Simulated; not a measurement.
# Sb_Ga in GaN (P6_3mc), charge +2, part 2 of 2

How does the lattice of GaN (P6_3mc) respond to Sb_Ga at charge +2, and which states lie at the filling edge? The model is a cell of 72 host atoms with 1 Ga taken out and 1 Sb put in.

Plane-wave PAW DFT, r2SCAN; relaxation and single points of a defect supercell at fixed charge in a uniform background.

So far: The starting structure; Geometry, r2SCAN.

### Step 3. Single point on the relaxed structure

Level of this step: plane-wave PAW DFT, r2SCAN; single point of a charged defect supercell on the structure relaxed with r2SCAN; PAW set soft_1.

The relaxed structure is kept and the sampling changed to a 2×2×2 shifted mesh. This run also reports how far each state near the gap is spread.

The sampling is now a 2×2×2 shifted mesh.

Input file qp2.point/input.yaml:

```yaml
crystal:
  checkpoint: "../qp2.relax.run"
  host: checkpoint
total_charge: 2
basis:
  ecutwfc: 500
  xc_grid: 2
hamiltonian:
  xc: r2scan
  pseudopotentials: { kind: paw, paw: { folder: soft_1 } }
kpoints:
  mp_grid: { grid: [2, 2, 2], shift: [0.5, 0.5, 0.5] }
scf:
  occupations: { method: fermi_dirac, width: 0.01 }
  max_iter: 60
output:
  forces: true
  eigenvalues: true
  charged_corrections:
    epsilon: [5.83, 5.83, 6.02]
    static_epsilon: [10.1, 10.1, 11.19]
    defect_position: [0.444444, 0.555556, 0.499553]
  eigenstates: { localisation: true }
  populations: true
  band_densities: [{ bands: [v1, v1] }, { bands: [c1, c1] }]
  write_density: true
  write_potential: true
  volumetric_format: npy
checkpoint:
  read: "../qp2.relax.run"
  write: "../qp2.point.run"
  compress: false
  write_wavefunctions: false
  write_every: 100000
```

Started as:

```bash
> dft run input.yaml --threads 4 --pin off --max-ram 15073MiB --backend cpu --events-out ev --progress --plain --runs-dir out
```

Numbers of over 12 decimals in the logs are rounded to 6 here.

Log:

```text
[...]
crystal.checkpoint: the structure is that of <dir>, a `relax` run, at its step 6: its result, under r2scan at a charge of 2 e; 72 atoms read, 0 with a starting moment; crystal.structure_sha256 for this input is
[...]
Crystal: 72 atoms, lattice volume = 818.845 Å³
Basis set: ecut = 500 eV, 20899 PW (Γ), exchange–correlation on 144×144×160 points (8 copies of the dense FFT grid, shifted against one another)
Bands: 396, of which v1, the nominal top of the filled ones, is band 324 counted from 1 (323 counted from 0)
Symmetry: 1 space group operations
[...]
k-points: 4 of 8 (time reversal used)
[...]
Stability of the state it starts from, as read at its close in the unpolarized treatment: not read negative (Ritz values of 1 − χ₀K, real part plus size of imaginary part, from 0.98 to 1.4, by its mixing steps under no symmetry)
[...]
SCF iter   7: F=-153078.173741 eV  HF=-153078.173741 eV  |F-HF|=5.42e-8  |Δ(HF+E_count)|=   3.23e-7  Δρ=3.36e-6  dr2=9.58e-8  dr2_τ=1.39e-8  ethr=1.54e-11  ⟨swp⟩=9.5  Hψ=12761  notcnv=0
SCF 1 converged in 7 iterations: F = -153078.173741 eV  dr2 = 9.58e-8
[...]
SCF converged after 7 iterations
Free energy (F): -153078.173741 eV
[...]
Internal energy: -153078.173741 eV  (E = F + TS)
E sigma→0 (E₀):  -153078.173741 eV
Fermi energy:    10.959928 eV
[...]
--- Forces (eV/Å), atoms counted from 1 ---
  atom   1  Ga    -0.01304951     0.00228546     0.00678353
  atom   2  Ga    -0.00629474    -0.02491715     0.00515783
  [... 7 atoms left out ...]
  atom  10  Ga     0.00375696    -0.00674922    -0.00077945
  atom  11  N      0.05869400     0.09124163    -0.01085820
  [... 14 atoms left out ...]
  atom  26  Ga     0.00907286    -0.01834044     0.00575102
  [... 7 atoms left out ...]
  atom  34  Sb     0.00088381    -0.00432630    -0.00316792
  atom  35  N     -0.00736804     0.00847028    -0.00698835
  atom  36  N     -0.00825207     0.00704145     0.00150305
  [... 3 atoms left out ...]
  atom  40  N     -0.00234698     0.00017812    -0.02673458
  [... 1 atom left out ...]
  atom  42  Ga     0.00593777    -0.00498658     0.00025090
  atom  43  N     -0.04975201    -0.09043263    -0.01123985
  [... 29 atoms left out ...]
  max |Σ_I F_I| component: 8.64e-3 eV/Å
[...]
F Makov-Payne    = n/a  (the rows are of the electrons' constant alone; dft place-levels tells what screens the charge)
[...]
--- Band table (eV) ---
[...]
[... further k-points left out ...]
--- Löwdin populations: 72 sites ---
  site symbol       q [e]
     0     Ga     12.1263
     1     Ga     12.1425
  [... 7 atoms left out ...]
     9     Ga     12.1430
    10      N      5.8343
  [... 14 atoms left out ...]
    25     Ga     12.1428
  [... 7 atoms left out ...]
    33     Sb     13.0461
    34      N      5.8357
    35      N      5.8157
  [... 3 atoms left out ...]
    39      N      5.8377
  [... 1 atom left out ...]
    41     Ga     12.1430
    42      N      5.8344
  [... 29 atoms left out ...]
  spilling = 0.001803 (of n_electrons = 648.000000)
--- Band densities, each state counted as filled ---
  window                                       electrons  max residual (eV)  cut levels
  bands: [v1, v1]                               2.000000             3.2e-9           0
  bands: [c1, c1]                               2.000000             2.0e-4           0
```

It took 3.5 min on 4 threads of Arm Neoverse V1, shared host; peak memory 7.2 GiB; 14 min of CPU time.

The column dr2 measures how far the density is from self-consistency, as an energy; F and HF (Harris–Foulkes) agree once it is small.

Under r2SCAN at a 2×2×2 shifted mesh the largest force component on this structure is 0.09 eV/Å.

States next to the filling edge at the first k-point, on the run's own zero (eigenstates.tsv). The participation number counts the atoms that a state is spread over, of 72; bands count from 0.

| spin | band | energy (eV) | occupation | participation | largest share on | share |
| --- | --- | --- | --- | --- | --- | --- |
| both | 318 | 8.980 | 2.00 | 42.4 | N4 | 0.05 |
| both | 319 | 9.065 | 2.00 | 38.7 | N39 | 0.06 |
| both | 320 | 9.069 | 2.00 | 42.4 | N31 | 0.04 |
| both | 321 | 9.127 | 2.00 | 38.5 | N31 | 0.04 |
| both | 322 | 9.329 | 2.00 | 43.2 | N20 | 0.04 |
| both | 323 | 9.394 | 2.00 | 38.5 | N55 | 0.05 |
| both | 324 | 12.650 | 0.00 | 10.3 | Sb34 | 0.21 |
| both | 325 | 13.717 | 0.00 | 60.6 | Sb34 | 0.04 |
| both | 326 | 14.131 | 0.00 | 27.3 | Sb34 | 0.13 |
| both | 327 | 14.225 | 0.00 | 32.1 | Sb34 | 0.11 |
| both | 328 | 14.371 | 0.00 | 55.5 | Sb34 | 0.05 |

Under r2SCAN at the first k-point of a 2×2×2 shifted mesh, the highest filled state is spread over 38 of 72 atoms, and the lowest empty one, 3.26 eV above it, is spread over 10 of 72 atoms.

Löwdin populations of the atoms near the centre, and their excess over far atoms of the same element, which can also hold differences between inequivalent host sites (the log counts sites from 0):

| atom | distance from the centre (Å) | electrons | excess |
| --- | --- | --- | --- |
| Sb34 | 0.01 | 13.046 | - |
| N11 | 1.99 | 5.834 | 0.029 |
| N35 | 1.99 | 5.836 | 0.030 |
| N43 | 2.00 | 5.834 | 0.029 |
| N40 | 2.00 | 5.838 | 0.032 |
| N36 | 3.20 | 5.816 | 0.010 |
| Ga2 | 3.24 | 12.143 | 0.015 |
| Ga10 | 3.24 | 12.143 | 0.015 |

Smooth density of the highest filled band in the ac plane at fractional y = 0.556, through the centre, with atoms of Ga and N and Sb within 0.45 Å of it.

Ten steps, logarithmic in the rise over the least value, from '0' (0.00 × 1e-2 Å⁻³) to '9' (2.72 × 1e-2 Å⁻³), each cell a mean:
```
646744676535644567546755677
641124677531014677631125777
431013555420013455420013566
210001222200001222200001233
000000000000000000000000000
233233210122232001232243211
478786411366675202477786311
579996411367785212579996412
355465310244353101355464201
121022100111011000121011100
001100000000000000001100000
125630111001210111014641222
313411232101101233202432444
310001233100001233200002454
200000121000000122100001233
000000000000000000000000011
110011100110011000110011111
343344311333244212343354322
578787422578786313578897422
589997412579896413589997412
466565311355454201466565301
121011100111011000121011000
112221111112211111112221122
448963444337863344348963455
```
Columns run along a (9.5 Å), rows up along c (10.4 Å). Atoms in or near the plane, at fractional coordinates: Ga at (0.11, 0.50), N at (0.11, 0.19), Ga at (0.11, 0.00), N at (0.11, 0.69), Sb at (0.44, 0.50), N at (0.45, 0.19), Ga at (0.45, 0.00), N at (0.45, 0.69), Ga at (0.79, 0.50), N at (0.78, 0.19), Ga at (0.78, 0.00), N at (0.78, 0.69).

Smooth density of the lowest empty band in the ac plane at fractional y = 0.556, through the centre, with atoms of Ga and N and Sb within 0.45 Å of it.

Values in Å⁻³, 13 rows by 16 columns, each cell a mean:
```
 0.00  0.00  0.00  0.00  0.00  0.00  0.00  0.00  0.00  0.00  0.00  0.00  0.00  0.00  0.00  0.00
 0.00  0.00  0.00  0.00  0.00  0.00  0.00  0.00  0.00  0.00  0.00  0.00  0.00  0.00  0.00  0.00
 0.00  0.00  0.00  0.00  0.00  0.01  0.02  0.02  0.01  0.01  0.00  0.00  0.00  0.00  0.00  0.00
 0.00  0.00  0.01  0.00  0.00  0.00  0.02  0.06  0.01  0.00  0.00  0.00  0.01  0.00  0.00  0.00
 0.00  0.01  0.01  0.00  0.00  0.00  0.09  0.25  0.02  0.00  0.00  0.00  0.01  0.00  0.00  0.00
 0.00  0.00  0.00  0.00  0.01  0.03  0.04  0.01  0.04  0.02  0.00  0.00  0.00  0.00  0.00  0.00
 0.00  0.00  0.00  0.00  0.00  0.02  0.02 -0.04  0.04  0.01  0.00  0.00  0.00  0.00  0.00  0.00
 0.00  0.00  0.00  0.00  0.01  0.00  0.05  0.08  0.02  0.00  0.00  0.00  0.00  0.00  0.00  0.00
 0.00  0.00  0.00  0.00  0.00  0.00  0.01  0.01  0.00  0.00  0.00  0.00  0.00  0.00  0.00  0.00
 0.00  0.00  0.00  0.00  0.00  0.00  0.00  0.01  0.00  0.00  0.00  0.00  0.00  0.00  0.00  0.00
 0.00  0.01  0.01  0.00  0.00  0.00  0.01  0.01  0.00  0.00  0.00  0.00  0.01  0.00  0.00  0.00
 0.00  0.00  0.00  0.00  0.00  0.00  0.00  0.00  0.00  0.00  0.00  0.00  0.00  0.00  0.00  0.00
 0.00  0.00  0.00  0.00  0.00  0.00  0.00  0.00  0.00  0.00  0.00  0.00  0.00  0.00  0.00  0.00
```
Columns run along a (9.5 Å), rows up along c (10.4 Å). Atoms in or near the plane, at fractional coordinates: Ga at (0.11, 0.50), N at (0.11, 0.19), Ga at (0.11, 0.00), N at (0.11, 0.69), Sb at (0.44, 0.50), N at (0.45, 0.19), Ga at (0.45, 0.00), N at (0.45, 0.69), Ga at (0.79, 0.50), N at (0.78, 0.19), Ga at (0.78, 0.00), N at (0.78, 0.69).

Electrostatic potential energy in the ac plane at fractional y = 0.556, through the centre, with atoms of Ga and N and Sb within 0.45 Å of it. With pseudopotentials it is smooth inside the atoms' cores, unlike the true potential.

Ten even steps from '_' (-33 eV) to '@' (38 eV), each cell a mean:
```
++++%%@@##++++****++++%%@@##++++****++++%%@@##++++****
++++++++++++******++++++++++++******++++++++++++******
****++++++************++++++************++++++********
******************************************************
++**********++++++++**********++++++++**********++++++
++**++++++++++====++++++==++++++====++++++++++++++====
++==..__::++++++++++==____..++++++++++==..__::++++++++
**--____..++**++****--____..++**++****--____..++**++++
**++--::==**********++--::==++********++--::==********
**++++==++++******++==----==++++******++++==++++******
++++####++++++**++==..______--++****++==**##**==++****
==##@@@@%%==++**++--________..==++**++++@@@@@@++++****
++**@@@@##==++**++--________::==++**++++%%@@%%++++****
++++++++==++****++++--....::==++++**++++==++++++******
****++++++********++++====++++**********++++++********
******************************************************
++**********++++++************++++++************++++++
++**++++++++++====++++++==++++++====++**++++++++++====
++==..__::++++==++++==..__..++++==++++==..__::++++++++
**--____..++++++++**--____..++++++++++--____..++**++++
**++--::==**********++--::==**********++--::==********
**++++==++++********++++==++++********++++==++++******
++++**##++++++****++++**##++++++****++++**##**++++****
++**@@@@%%++++****++**@@@@%%++++****++**@@@@%%++++****
```
Columns run along a (9.5 Å; values clipped at the 3rd and 97th percentile), rows up along c (10.4 Å). Atoms in or near the plane, at fractional coordinates: Ga at (0.11, 0.50), N at (0.11, 0.19), Ga at (0.11, 0.00), N at (0.11, 0.69), Sb at (0.44, 0.50), N at (0.45, 0.19), Ga at (0.45, 0.00), N at (0.45, 0.69), Ga at (0.79, 0.50), N at (0.78, 0.19), Ga at (0.78, 0.00), N at (0.78, 0.69).

From the caveats of place-levels on the r2SCAN run of this state at a 2×2×2 shifted mesh, each cut to its opening words:

- charge +2: it parts from the run at its places by a charge that spreads by about 1.8 Å along one vector (1.4 Å or more is wide), by its potential at epsilon [5.83, 5.83, [...]
- charge +2: its alignment with the host at atomic sites is doubtful: the mean over the far sites moves by -0.0582 eV from their farther parts to their nearer, more than [...]
- charge +2: its displacements don't fall off away from the defect: farther atoms stand 0.011 Å off the host's places

### Step 4. What came out

| Quantity | Value |
| --- | --- |
| charge | +2 |
| total moment | none, the run has no spin polarisation |
| energy gained in the first finished relaxation of this state as set up | 2.37 eV, from the randomly displaced start |
| largest displacement from the ideal sites | 0.09 Å |
| neighbours of Sb34 | N 1.99, N 1.99, N 1.99, N 2.00, N 3.20, Ga 3.24, Ga 3.24, Ga 3.24, Ga 3.24, Ga 3.24, Ga 3.24, Ga 3.25, Ga 3.25, Ga 3.25 Å |
| move of Sb34 off its site | 0.01 Å |
| highest filled state at the first k-point | spread over 38 of 72 atoms |
| lowest empty state at the first k-point | 3.26 eV above it, spread over 10 of 72 atoms |

At charge +2 the cell relaxes by 2.37 eV from its start (a figure that depends in part on that start) in its first finished relaxation; after the last one (r2SCAN) atoms stand up to 0.09 Å from the ideal sites; at the first k-point the highest filled state is spread over 38 of 72 atoms and the lowest empty one lies 3.26 eV above it. place-levels (r2SCAN) holds charge +2 at 0 μB, and puts (+2/+1) at 1.92 eV above the valence top, with a gap of 2.35 eV. The energy fell by 2.372 eV from the randomly displaced start; against the sites as typed, Ga41 ends farthest off, by 0.09 Å, once the mean shift is taken out. Against a neutral run at the same places, place-levels reads the difference in charge as wide (1.84 Å where it is widest against the cell, wide from 1.43 Å); the carrier so read can be that of either run. Keep in mind: r2SCAN makes the gap too small and tends to spread out bound carriers; spin–orbit coupling, which can matter with heavy atoms, is left out.

[Logs are printed without paths, hosts, clocks, repeated set-up lines and the standing remarks that a program may print on its own settings, such as how far it seeks lower states.]

[Hosts, paths, dates, database ids (printed as entryN), source tags and the programs' standing remarks are cut or masked in the printed files.]

[A defect's name tells the site on which it was built; relaxed atoms can leave that site.]

[For some hosts the program warned that the k-mesh of the response run may be too coarse for force constants and the static dielectric constant; such warnings are not shown here.]
